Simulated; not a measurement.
# Preparing CaZnF4 (I4_1/a) as a host crystal

Aim: the runs on the perfect crystal CaZnF4 (I4_1/a) that a defect calculation needs first.

Method: plane-wave PAW DFT, PBEsol; relaxation of the host's cell and atoms; PAW set soft_1, in the first sound run; inputs show where later runs differ.

## 1. The structure

The structure is tetragonal, space group I4_1/a (No. 88). The conventional cell has a = 5.261 Å, b = 5.261 Å, c = 10.998 Å, α = 90.00°, β = 90.00°, γ = 90.00°. Nearest to Ca lie 8 F at 2.33 to 2.37 Å. Zn has 4 F at 1.93 Å nearest. Nearest to F lie 1 Zn at 1.93 Å and 2 Ca at 2.33 to 2.37 Å. Farther neighbours and most contacts between anions are not listed.

## 2. Host cell relaxation

Lattice and positions are set free, within the symmetry that the program keeps.

Input file cell/input.yaml:

```yaml
crystal:
  lattice:
    - [-2.6302782, 2.6302782, 5.4988071]
    - [2.6302782, -2.6302782, 5.4988071]
    - [2.6302782, 2.6302782, -5.4988071]
  atoms:
    - { symbol: Ca, position: [0.75, 0.25, 0.5] }
    - { symbol: Ca, position: [0.0, 0.0, 0.0] }
    - { symbol: Zn, position: [0.25, 0.75, 0.5] }
    - { symbol: Zn, position: [0.5, 0.5, 0.0] }
    - { symbol: F, position: [0.33977865, 0.91969419, 0.93869181] }
    - { symbol: F, position: [0.66969419, 0.23100238, 0.07991554] }
    - { symbol: F, position: [0.15108684, 0.58977865, 0.92008446] }
    - { symbol: F, position: [0.98100238, 0.40108684, 0.06130819] }
    - { symbol: F, position: [0.76899762, 0.84891316, 0.43869181] }
    - { symbol: F, position: [0.59891316, 0.66022135, 0.57991554] }
    - { symbol: F, position: [0.08030581, 0.01899762, 0.42008446] }
    - { symbol: F, position: [0.41022135, 0.33030581, 0.56130819] }
basis:
  ecutwfc: 420
  xc_grid: 2
hamiltonian:
  xc: pbesol
  pseudopotentials: { kind: paw, paw: { folder: soft_1 }, xc_functional: pbe }
kpoints:
  mp_grid: { grid: [8, 8, 8] }
scf:
  occupations: { method: fixed }
  max_iter: 100
relax:
  f_tol: 0.005
  max_steps: 60
  cell: {}
output:
  forces: true
  stress: true
checkpoint:
  write: "../cell.run"
  compress: false
  write_wavefunctions: false
  write_every: 100000
```

Command:

```console
$ dft run input.yaml --threads 8 --pin off --max-ram 17899MiB --backend cpu --events-out ev --progress --plain --runs-dir out
```

Numbers of over 12 decimals in the logs are rounded to 6 here.

The program printed:

```text
[... repeated set-up lines and file paths are left out, and long positions are rounded to six places ...]
Engine: dft, aarch64-unknown-linux-gnu
Pseudopotentials: kind: paw
Pseudopotential: Ca, paw, valence charge 10, recommended cutoff 420 eV (normal), soft_1/Ca.paw
Pseudopotential: Zn, paw, valence charge 12, recommended cutoff 420 eV (normal), soft_1/Zn.paw
Pseudopotential: F, paw, valence charge 7, recommended cutoff 420 eV (normal), soft_1/F.paw
Functional definition: PBEsol
  exchange = pbesol_x
  correlation = pbesol_c
Crystal: 12 atoms, lattice volume = 152.171 Å³
Basis set: ecut = 420 eV, 2987 PW (Γ), exchange–correlation on 90×90×90 points (8 copies of the dense FFT grid, shifted against one another)
Bands: 62, of which v1, the nominal top of the filled ones, is band 50 counted from 1 (49 counted from 0)
Symmetry: 8 space group operations
Space group: I41/a (ITA 88), of the structure as read, at distance tolerance 5.3e-5 Å
k-points: 78 of 512
Non-local potential: Ca, projectors of the file, l = 0: 3, l = 1: 2, l = 2: 2
Non-local potential: Zn, projectors of the file, l = 0: 2, l = 1: 2, l = 2: 3, l = 3: 1
Non-local potential: F, projectors of the file, l = 0: 2, l = 1: 2, l = 2: 1
PAW form: soft (Blöchl's): semilocal exchange-correlation on the pseudo side does not see the compensation charge
PAW frozen core: Ca, regenerated for the run's functional, and the local potential with it (the file was generated under x = pbe(κ = 0.804, μ = 0.219515), c = pbe(β = 0.066725))
PAW frozen core: Zn, regenerated for the run's functional, and the local potential with it (the file was generated under x = pbe(κ = 0.804, μ = 0.219515), c = pbe(β = 0.066725))
PAW frozen core: F, regenerated for the run's functional, and the local potential with it (the file was generated under x = pbe(κ = 0.804, μ = 0.219515), c = pbe(β = 0.066725))
PAW one-centre angular grid: Ca, 110 points (default); XC on 64 Gauss nodes
PAW one-centre angular grid: Zn, 590 points (default); XC on 64 Gauss nodes
PAW one-centre angular grid: F, 110 points (default); XC on 64 Gauss nodes
Initial density: superposition of atomic densities (chi_scale 0.1, normalization cell, long waves kept (reshape's long-wave potential 0.00 eV rms))
Initial wavefunctions: pseudopotential atomic-orbital guess
Functional: x = pbesol(κ = 0.804, μ = 0.123457), c = pbesol(β = 0.046)
SCF iter   1: F=—  HF=-16581.872599 eV  |F-HF|=—  |Δ(HF+E_count)|=         —  Δρ=1.90e-1  dr2=4.50e1  ethr=3.10e-3  ⟨swp⟩=7.5  Hψ=22607  notcnv=0  defer=635
preconditioner: auto → Resta (q_TF=auto, 2.544 Å⁻¹)  ε∞=4.9  [insulator: Δε(μ)=3.908 eV  Ē_g=14.877 eV  n_scr=36 (ndim 8)  ℏωp=29.5 eV  f_vac=0.015  ε∞_Penn≈4.9]
SCF iter   2: F=—  HF=-16569.369339 eV  |F-HF|=—  |Δ(HF+E_count)|=    1.25e1  Δρ=5.48e-2  dr2=3.71e0  ethr=3.10e-3  ⟨swp⟩=6.5  Hψ=14563  notcnv=0  defer=635
SCF iter   3: F=—  HF=-16568.193391 eV  |F-HF|=—  |Δ(HF+E_count)|=    1.18e0  Δρ=2.39e-2  dr2=1.25e0  ethr=3.10e-3  ⟨swp⟩=3.4  Hψ=8460  notcnv=0  defer=451
automatic band count: iteration 3 solves 59 bands in place of 62: the levels show a gap, and the empty bands left out lie too high to hold charge; the band table lists the bands solved (type scf.n_extra_bands for more)
SCF iter   4: F=—  HF=-16567.923472 eV  |F-HF|=—  |Δ(HF+E_count)|=   2.70e-1  Δρ=1.01e-2  dr2=2.83e-1  ethr=1.25e-3  ⟨swp⟩=3.9  Hψ=7549  notcnv=0  defer=539
SCF iter   5: F=—  HF=-16567.867054 eV  |F-HF|=—  |Δ(HF+E_count)|=   5.64e-2  Δρ=6.13e-3  dr2=5.57e-2  ethr=2.83e-4  ⟨swp⟩=4.0  Hψ=10005  notcnv=0  defer=541
SCF iter   6: F=—  HF=-16567.847012 eV  |F-HF|=—  |Δ(HF+E_count)|=   2.00e-2  Δρ=1.18e-3  dr2=2.80e-3  ethr=5.57e-5  ⟨swp⟩=3.9  Hψ=7420  notcnv=0  defer=546
SCF iter   7: F=—  HF=-16567.848817 eV  |F-HF|=—  |Δ(HF+E_count)|=   1.80e-3  Δρ=6.65e-4  dr2=4.98e-4  ethr=2.80e-6  ⟨swp⟩=3.1  Hψ=7598  notcnv=0  defer=546
SCF iter   8: F=—  HF=-16567.849722 eV  |F-HF|=—  |Δ(HF+E_count)|=   9.06e-4  Δρ=1.47e-4  dr2=3.62e-5  ethr=4.98e-7  ⟨swp⟩=2.1  Hψ=7234  notcnv=0  defer=546
SCF iter   9: F=—  HF=-16567.849901 eV  |F-HF|=—  |Δ(HF+E_count)|=   1.78e-4  Δρ=3.17e-5  dr2=2.10e-6  ethr=3.62e-8  ⟨swp⟩=2.0  Hψ=8083  notcnv=0  defer=546
SCF iter  10: F=-16567.849904 eV  HF=-16567.849904 eV  |F-HF|=2.31e-8  |Δ(HF+E_count)|=   3.11e-6  Δρ=5.27e-6  dr2=4.52e-8  ethr=1.00e-10  ⟨swp⟩=3.0  Hψ=20418  notcnv=0
SCF 1 converged in 10 iterations: F = -16567.849904 eV  dr2 = 4.52e-8
  greatest PAW one-centre occupation: 0.995 electrons in one spin orbital (limit 2), on the Ca atom at site 1 (counted from 0), in its partial waves of l = 0
relax step   1: F+E_penalty+E_count = -16567.84990382 eV  Δ(F+E_penalty+E_count) = +0.000e0 eV  max|allowed force component| = 5.860e-2 eV/Å  Δτ_max = 0.0000 Å  P = -0.410 GPa  Ω = 152.171 Å³  (10 SCF iters, dr2 threshold 1.00e-7 eV, accepted)
[... the SCF cycles and remarks between the steps are left out from here to the last step ...]
relax step   2: F+E_penalty+E_count = -16567.85458746 eV  Δ(F+E_penalty+E_count) = -4.684e-3 eV  max|allowed force component| = 1.119e-2 eV/Å  Δτ_max = 0.0076 Å  P = -0.026 GPa  Ω = 151.487 Å³  energy of the carried Pulay correction = +1.879e-3 eV  (6 SCF iters, dr2 threshold 4.58e-7 eV, accepted)
relax step   3: F+E_penalty+E_count = -16567.85491519 eV  Δ(F+E_penalty+E_count) = -3.277e-4 eV  max|allowed force component| = 8.824e-3 eV/Å  Δτ_max = 0.0031 Å  P = +0.011 GPa  Ω = 151.456 Å³  energy of the carried Pulay correction = +1.962e-3 eV  (5 SCF iters, dr2 threshold 1.24e-8 eV, accepted)
relax step   4: F+E_penalty+E_count = -16567.85482659 eV  Δ(F+E_penalty+E_count) = +8.860e-5 eV  max|allowed force component| = 2.450e-2 eV/Å  Δτ_max = 0.0067 Å  P = +0.214 GPa  Ω = 151.389 Å³  energy of the carried Pulay correction = +2.147e-3 eV  (7 SCF iters, dr2 threshold 4.87e-9 eV, rejected (line search))
relax step   5: F+E_penalty+E_count = -16567.85477846 eV  Δ(F+E_penalty+E_count) = +1.367e-4 eV  max|allowed force component| = 2.592e-3 eV/Å  Δτ_max = 0.0033 Å  P = +0.001 GPa  Ω = 151.550 Å³  energy of the carried Pulay correction = +1.703e-3 eV  (8 SCF iters, accepted)
Initial wavefunctions: pseudopotential atomic-orbital guess (no wavefunctions were taken with the density)
iter 1 solved again at ethr=1.25e-7 eV; its pass at ethr=3.10e-3 eV (dr2=1.25e-4 eV) is discarded
SCF iter   1: F=—  HF=-16567.852926 eV  |F-HF|=—  |Δ(HF+E_count)|=         —  Δρ=3.97e-5  dr2=3.88e-7  ethr=1.25e-7  ⟨swp⟩=3.2  Hψ=30106  notcnv=0  defer=780
SCF iter   2: F=—  HF=-16567.853038 eV  |F-HF|=—  |Δ(HF+E_count)|=   1.12e-4  Δρ=2.19e-5  dr2=2.43e-7  ethr=3.88e-10  ⟨swp⟩=2.0  Hψ=8168  notcnv=0  defer=779
SCF iter   3: F=—  HF=-16567.853038 eV  |F-HF|=—  |Δ(HF+E_count)|=   4.02e-8  Δρ=7.05e-6  dr2=1.15e-8  ethr=2.43e-10  ⟨swp⟩=2.0  Hψ=6988  notcnv=0  defer=779
SCF iter   4: F=—  HF=-16567.853038 eV  |F-HF|=—  |Δ(HF+E_count)|=   4.27e-9  Δρ=1.30e-6  dr2=1.36e-9  ethr=1.15e-11  ⟨swp⟩=2.0  Hψ=6988  notcnv=0  defer=779
SCF iter   5: F=—  HF=-16567.853038 eV  |F-HF|=—  |Δ(HF+E_count)|=  2.18e-10  Δρ=5.17e-7  dr2=8.22e-11  ethr=1.00e-12  ⟨swp⟩=3.0  Hψ=19735  notcnv=0
SCF iter   6: F=-16567.853038 eV  HF=-16567.853038 eV  |F-HF|=1.46e-11  |Δ(HF+E_count)|=  4.47e-10  Δρ=1.72e-7  dr2=2.05e-11  ethr=1.00e-12  ⟨swp⟩=4.1  Hψ=15462  notcnv=0
SCF 6 converged in 6 iterations: F = -16567.853038 eV  dr2 = 2.05e-11
relax step   6: F+E_penalty+E_count = -16567.85303800 eV  Δ(F+E_penalty+E_count) = +1.740e-3 eV  max|allowed force component| = 2.670e-3 eV/Å  Δτ_max = 0.0000 Å  P = -0.021 GPa  Ω = 151.550 Å³  stress off target by 2.73e-2 GPa  SCF on the basis re-selected at this cell (its energy is not comparable with the rows above)  (6 SCF iters)
basis re-selected at this cell: Δ(F+E_penalty+E_count) = +1.740e-3 eV, ΔP = -0.023 GPa vs the last step (what re-selecting the basis moved, of the pressure what is left beyond the Pulay correction that the steps carried, after the strain that the cell walked [...]
SCF converged after 6 iterations
Free energy (F): -16567.853038 eV
Harris-Foulkes:  -16567.853038 eV  (|F-HF|=1.46e-11)
Internal energy: -16567.853038 eV  (E = F + TS)
E sigma→0 (E₀):  -16567.853038 eV
Fermi energy:    3.134794 eV
--- Per-component energies (eV) ---
  E_band       = -490.109891
  E_kinetic    = 2380.105675
  E_local      = -9861.578901  (includes V_loc(G=0)·N_el)
  E_nonlocal   = 2541.735246
  E_hartree    = 3614.680694
  E_xc         = -1014.633140
  E_vxc        = -1200.789484  (∫ρ·V_xc dr)
  E_paw        = -7000.991199  (= ΣΔE_a)
  E_vpaw       = -1578.948865  (= ΣTr[D̂ρ^β])
  E_aug_tail   = 0.005481  (compensation charges beyond the density's cutoff)
  E_ewald      = -7229.348736
  E_core_change = 2.171842  (= ΣΔE_core)
  E_smearing   = -0.000000  (= −TS)
  E_closure    = 0.000000  (closes the sum)
  Σ components = -16567.853038   (vs F -16567.853038, Δ=0.00e0)
--- Forces (eV/Å), atoms counted from 1 ---
  atom   1  Ca     0.00000000     0.00000000     0.00000000
  atom   2  Ca     0.00000000     0.00000000     0.00000000
  atom   3  Zn    -0.00000000     0.00000000     0.00000000
  atom   4  Zn     0.00000000     0.00000000     0.00000000
  atom   5  F     -0.00026669     0.00033516     0.00266981
  atom   6  F     -0.00033516    -0.00026669     0.00266981
  atom   7  F      0.00033516     0.00026669     0.00266981
  atom   8  F      0.00026669    -0.00033516     0.00266981
  atom   9  F     -0.00026669     0.00033516    -0.00266981
  atom  10  F     -0.00033516    -0.00026669    -0.00266981
  atom  11  F      0.00033516     0.00026669    -0.00266981
  atom  12  F      0.00026669    -0.00033516    -0.00266981
  max |Σ_I F_I| component: 8.67e-19 eV/Å
--- Stress (GPa, compression-positive) ---
       -0.027328       0.000000       0.000000
       -0.000000      -0.027328       0.000000
        0.000000      -0.000000      -0.009078
  P = ⅓ Tr σ = -0.0212 GPa (-0.212 kbar)
--- Relaxed structure (5 steps of the walk, 4 accepted, 1 SCFs on fresh bases) ---
  F+E_penalty+E_count = -16567.85303800 eV   max|allowed force component| = 2.670e-3 eV/Å   (the final SCF, on the basis selected at the relaxed cell)
  cell:  # Å, volume = 151.5503 Å³
    - [-2.625929, 2.625929, 5.494535]
    - [2.625929, -2.625929, 5.494535]
    - [2.625929, 2.625929, -5.494535]
  atoms:
    - { symbol: Ca, position: [0.750000, 0.250000, 0.500000] }
    - { symbol: Ca, position: [0, 0, 0] }
    - { symbol: Zn, position: [0.250000, 0.750000, 0.500000] }
    - { symbol: Zn, position: [0.5, 0.5, 0] }
    - { symbol: F, position: [0.339918, 0.922360, 0.940206] }
    - { symbol: F, position: [0.672360, 0.232153, 0.082442] }
    - { symbol: F, position: [0.149712, 0.589918, 0.917558] }
    - { symbol: F, position: [0.982153, 0.399712, 0.059794] }
    - { symbol: F, position: [0.767847, 0.850288, 0.440206] }
    - { symbol: F, position: [0.600288, 0.660082, 0.582442] }
    - { symbol: F, position: [0.077640, 0.017847, 0.417558] }
    - { symbol: F, position: [0.410082, 0.327640, 0.559794] }
```

It took 31 s on 8 threads of Arm Neoverse V1, shared host; peak memory 1.1 GiB.

Relaxation path:

```csv
step,energy less that of the first step (eV),largest force component (eV/Å),pressure (GPa),volume (Å³)
1,0.0000,0.0586,-0.41,152.17
2,-0.0047,0.0112,-0.03,151.49
3,-0.0050,0.0088,0.01,151.46
4,-0.0049,0.0245,0.21,151.39
5,-0.0049,0.0026,0.00,151.55
6*,-0.0031,0.0027,-0.02,151.55
```

Relaxation steps marked * repeat the geometry before them on a plane-wave basis chosen anew for their cell, so energy and pressure can jump there. Relaxation step 4 was tried and not accepted.

The run keeps the 8 symmetry operations that it works with, so distortions that break them were not tested.

```csv
"conventional cell, symmetrised",before,after,change
a (Å),5.261,5.252,-0.2 %
b (Å),5.261,5.252,-0.2 %
c (Å),10.998,10.989,-0.1 %
volume (Å³/atom),12.68,12.63,-0.4 %
```

The atoms that moved most (Å, as changes of fractional coordinates times the final cell):

```csv
atom,dx,dy,dz,length
F5,0.011,-0.003,0.007,0.013
F8,-0.011,0.003,0.007,0.013
F11,-0.003,-0.011,-0.007,0.013
F10,0.003,0.011,-0.007,0.013
F7,-0.003,-0.011,0.007,0.013
F9,0.011,-0.003,-0.007,0.013
F6,0.003,0.011,0.007,0.013
F12,-0.011,0.003,-0.007,0.013
```

This step gave:

```
pressure : -0.02124 GPa
```

The relaxation ends with a largest force component of 0.0027 eV/Å and a pressure of -0.02 GPa.

## 3. Dielectric tensors of the host

The response to a uniform electric field gives the electronic dielectric tensor.

This step: plane-wave PAW DFPT, PBEsol; dielectric tensors, Born charges and zone-centre modes of the host; PAW set soft_1.

Input file eps/input.yaml:

```yaml
crystal:
  lattice:
    - [-2.6259291697, 2.6259291697, 5.4945346857]
    - [2.6259291697, -2.6259291697, 5.4945346857]
    - [2.6259291697, 2.6259291697, -5.4945346857]
  atoms:
    - { symbol: Ca, position: [0.75, 0.25, 0.5] }
    - { symbol: Ca, position: [0.0, 0.0, 0.0] }
    - { symbol: Zn, position: [0.25, 0.75, 0.5] }
    - { symbol: Zn, position: [0.5, 0.5, 0.0] }
    - { symbol: F, position: [0.3399180124, 0.9223596909, 0.940206359] }
    - { symbol: F, position: [0.6723596909, 0.2321533319, 0.0824416785] }
    - { symbol: F, position: [0.1497116534, 0.5899180124, 0.9175583215] }
    - { symbol: F, position: [0.9821533319, 0.3997116534, 0.059793641] }
    - { symbol: F, position: [0.7678466681, 0.8502883466, 0.440206359] }
    - { symbol: F, position: [0.6002883466, 0.6600819876, 0.5824416785] }
    - { symbol: F, position: [0.0776403091, 0.0178466681, 0.4175583215] }
    - { symbol: F, position: [0.4100819876, 0.3276403091, 0.559793641] }
basis:
  ecutwfc: 420
hamiltonian:
  xc: pbesol
  pseudopotentials: { kind: paw, paw: { folder: soft_1 }, xc_functional: pbe }
kpoints:
  mp_grid: { grid: [7, 7, 7] }
scf:
  occupations: { method: fixed }
  max_iter: 100
phonons:
  method: dfpt
  dielectric: true
  rigid_motions: translations
```

The program printed:

```text
[...]
Crystal: 12 atoms, lattice volume = 151.550 Å³
Basis set: ecut = 420 eV, 2987 PW (Γ), exchange–correlation on 96×96×96 points (8 copies of the dense FFT grid, shifted against one another)
Bands: 62, of which v1, the nominal top of the filled ones, is band 50 counted from 1 (49 counted from 0)
Symmetry: 8 space group operations
k-points: 172 of 343 (irreducible under 1 space group operation, time reversal used)
[...]
SCF iter   1: F=—  HF=-16581.861949 eV  |F-HF|=—  |Δ(HF+E_count)|=         —  Δρ=1.90e-1  dr2=4.47e1  ethr=3.10e-3  ⟨swp⟩=7.2  Hψ=47283  notcnv=0  defer=1492
[...]
SCF iter  13: F=-16567.853166 eV  HF=-16567.853166 eV  |F-HF|=3.64e-12  |Δ(HF+E_count)|=  9.09e-11  Δρ=6.61e-8  dr2=6.18e-12  ethr=1.00e-12  ⟨swp⟩=14.7  Hψ=81220  notcnv=0
SCF 1 converged in 13 iterations: F = -16567.853166 eV  dr2 = 6.18e-12
[...]
NSCF: frozen V_eff on 11 k-points
DFPT response loops at Γ: preconditioner auto → none (the input reference at scf.mixing.eps_inf says where Resta's filter doesn't serve); β = 0.50; Broyden in place of MSR1
SCF converged after 13 iterations
Free energy (F): -16567.853166 eV
[...]
Internal energy: -16567.853166 eV  (E = F + TS)
E sigma→0 (E₀):  -16567.853166 eV
Fermi energy:    3.134796 eV
[...]
--- Band table (eV; the first three rows and the last of 172) ---
[...]
[... further k-points left out ...]
--- Phonons (Γ-DFPT): 7 representative perturbations + reference, on 172 of 343 k-points (Σ response iterations 31) ---
  k mesh reduced under 1 symmetry operation, with k and −k counted as one. Each operation leaves every solved perturbation unchanged. A smaller set is not considered because the run solves the response to a homogeneous field
  ASR residual: 4.592e-5 → 0.000e0 eV/Å²; symmetrization residual: 1.815e-5 eV/Å²
  ASR residual per site (eV/Å²): 3.63e-5 3.63e-5 4.59e-5 4.59e-5 2.47e-5 2.47e-5 2.47e-5 2.47e-5 2.47e-5 2.47e-5 2.47e-5 2.47e-5
  Γ frequencies (cm⁻¹): 0.00 0.00 0.00 77.62 82.17 82.17 84.05 123.08 123.08 131.83 177.64 180.14 180.14 195.05 196.17 200.59 215.72 215.72 235.80 235.80 261.29 268.70 268.70 289.80 289.80 290.72 309.95 349.36 390.70 406.73 406.73 420.61 447.78 447.78 455.78 [...]
  ε∞ (high-frequency dielectric tensor):
        2.426928    -0.000000     0.000000
        0.000000     2.426928     0.000000
        0.000000     0.000000     2.397189
  ε⁰ (static dielectric tensor: ions relaxed, cell fixed):
       13.455169    -0.000000     0.000000
        0.000000    13.455169     0.000000
        0.000000     0.000000    11.144275
  ε⁰ − ε∞ (ionic part):
       11.028241     0.000000     0.000000
        0.000000    11.028241     0.000000
        0.000000     0.000000     8.747086
  softest optical mode at Γ: 77.62 cm⁻¹; the repairs (sum rule, projections) moved no ω² at Γ by more than (3.14 cm⁻¹)²
  Born effective charges Z* (e; rows j = field, columns β = displacement):
    site 0:
         2.41779   -0.02372    0.00000
         0.02372    2.41779    0.00000
         0.00000    0.00000    2.45673
    site 1:
         2.41779   -0.02372   -0.00000
         0.02372    2.41779    0.00000
         0.00000    0.00000    2.45673
    site 2:
         2.18963    0.01665    0.00000
        -0.01665    2.18963    0.00000
         0.00000    0.00000    2.04599
    site 3:
         2.18963    0.01665   -0.00000
        -0.01665    2.18963    0.00000
         0.00000    0.00000    2.04599
    site 4:
        -1.19233   -0.20590    0.18014
        -0.20944   -1.11138   -0.01230
         0.21080   -0.00489   -1.12568
    site 5:
        -1.11138    0.20944    0.01230
         0.20590   -1.19233    0.18014
         0.00489    0.21080   -1.12568
    site 6:
        -1.11138    0.20944   -0.01230
         0.20590   -1.19233   -0.18014
        -0.00489   -0.21080   -1.12568
    site 7:
        -1.19233   -0.20590   -0.18014
        -0.20944   -1.11138    0.01230
        -0.21080    0.00489   -1.12568
    site 8:
        -1.19233   -0.20590   -0.18014
        -0.20944   -1.11138    0.01230
        -0.21080    0.00489   -1.12568
    site 9:
        -1.11138    0.20944   -0.01230
         0.20590   -1.19233   -0.18014
        -0.00489   -0.21080   -1.12568
    site 10:
        -1.11138    0.20944    0.01230
[...]
site 11:
[...]
Z* charge neutrality: 5.126e-5 e pre-enforcement
  k-mesh period / interband length: 36.8 Å / 1.02 Å = 36.13 at k = (0.0000, 0.0000, 0.0000), direct gap 5.227 eV — 14 or more, which is no proof of convergence
  optical modes at Γ without the LO–TO term, one row a degenerate level:
      ω (cm⁻¹)  modes    IR ((D/Å)²/amu)
[...]
optical modes at Γ + LO–TO along q̂ = [1.0000, 0.0000, 0.0000]:
      ω (cm⁻¹)  modes    IR ((D/Å)²/amu)
[...]
optical modes at Γ + LO–TO along q̂ = [0.0000, 1.0000, 0.0000]:
      ω (cm⁻¹)  modes    IR ((D/Å)²/amu)
[...]
optical modes at Γ + LO–TO along q̂ = [0.0000, 0.0000, 1.0000]:
      ω (cm⁻¹)  modes    IR ((D/Å)²/amu)
[...]
261.29      1             0.0000
        268.70      2            19.0207
        289.80      2             0.0000
        309.95      1             0.0000
        349.36      1             0.0000
        370.51      1             1.8842
        406.73      2            19.6629
        420.61      1             0.0000
        447.78      2             0.0000
        455.78      1             0.0000
        469.21      1            20.1384
        470.43      1             0.0000
```

The job ended after 8 min (8 threads; peak memory 6.4 GiB).

Electronic dielectric tensor:

```
2.43 0.00 0.00
0.00 2.43 0.00
0.00 0.00 2.40
```

Static dielectric tensor:

```
13.46  0.00  0.00
 0.00 13.46  0.00
 0.00  0.00 11.14
```

The principal values of the electronic dielectric tensor are 2.40, 2.43 and 2.43. The principal values of the static dielectric tensor are 11.14, 13.46 and 13.46.

(Continued in part 2 of 3.)

[Logs are printed without paths, hosts, clocks, repeated set-up lines and the standing remarks that a program may print on its own settings, such as how far it seeks lower states.]

[Hosts, paths, dates, database ids (printed as entryN), source tags and the programs' standing remarks are cut or masked in the printed files.]

[Runs of the host that timed out are not shown.]

[For some hosts the program warned that the k-mesh of the response run may be too coarse for force constants and the static dielectric constant; such warnings are not always shown.]
